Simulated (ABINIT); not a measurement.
## ZrO2 (Fm-3m): how ε∞ follows the gap

The empty bands of ZrO2 (Fm-3m) are shifted up rigidly by Δ, and ε∞ is computed for each shift.

Cell: a, b, c = 3.585, 3.585, 3.585 Å (primitive vectors), 3 atoms.

Method: ABINIT 10.8.3, LDA, independent particles, k-mesh 11×11×11, Lorentzian half width 0.04 eV.

Launch of the response step: `optic optic.abi`. The series took 55 s in all, its band step included, on 4 threads of Arm Neoverse V2, with other jobs on the host.

| Δ (eV) | ε∞ |
| --- | --- |
| 0.00 | ? |
| 0.40 | 5.626 |
| 0.80 | 5.411 |
| 1.20 | 5.218 |
| 1.60 | 5.043 |
| 2.00 | 4.883 |

With one effective transition at E₀ and fixed dipole strength, ε∞ − 1 = A/(E₀ + Δ), so 1/(ε∞ − 1) is linear in Δ.

Working, on the rows shown:

| x = Δ (eV) | y = 1/(ε∞ − 1) |
| --- | --- |
| 0.4 | 0.216169 |
| 0.8 | 0.226706 |
| 1.2 | 0.237079 |
| 1.6 | 0.247341 |
| 2 | 0.257533 |

Means: x̄ = 1.2, ȳ = 0.23697. Σ(x − x̄)(y − ȳ) = 0.04134, Σ(x − x̄)² = 1.6. Slope = 0.04134 / 1.6 = 0.02584; intercept = ȳ − slope · x̄ = 0.20596. Turned back into ε∞, the line misses the rows shown by at most 0.0026.

Q: Predict the last column of the withheld row from the fit.

A: At x = 0 the line gives y = 0.20596, that is 5.855. The run gave 5.866, so the extrapolation is off by 0.011, 1.1 % of the range in the table.

Refitted with all rows, the slope is 0.026 and the intercept 0.20572. These give E₀ = intercept/slope = 7.9 eV, far above the least direct gap of 3.82 eV: most of the screening comes from transitions well over the edge. Over the first step ε∞ falls by 10 % per eV. The cell comes from an older database entry, whose edges can be off by a per cent or so. Excitons are left out and so are local fields; LDA gaps are as a rule too small. The values come from a sum over the points of one k-mesh and carry its error, which grows as the direct gap shrinks. Spin-orbit coupling is left out.
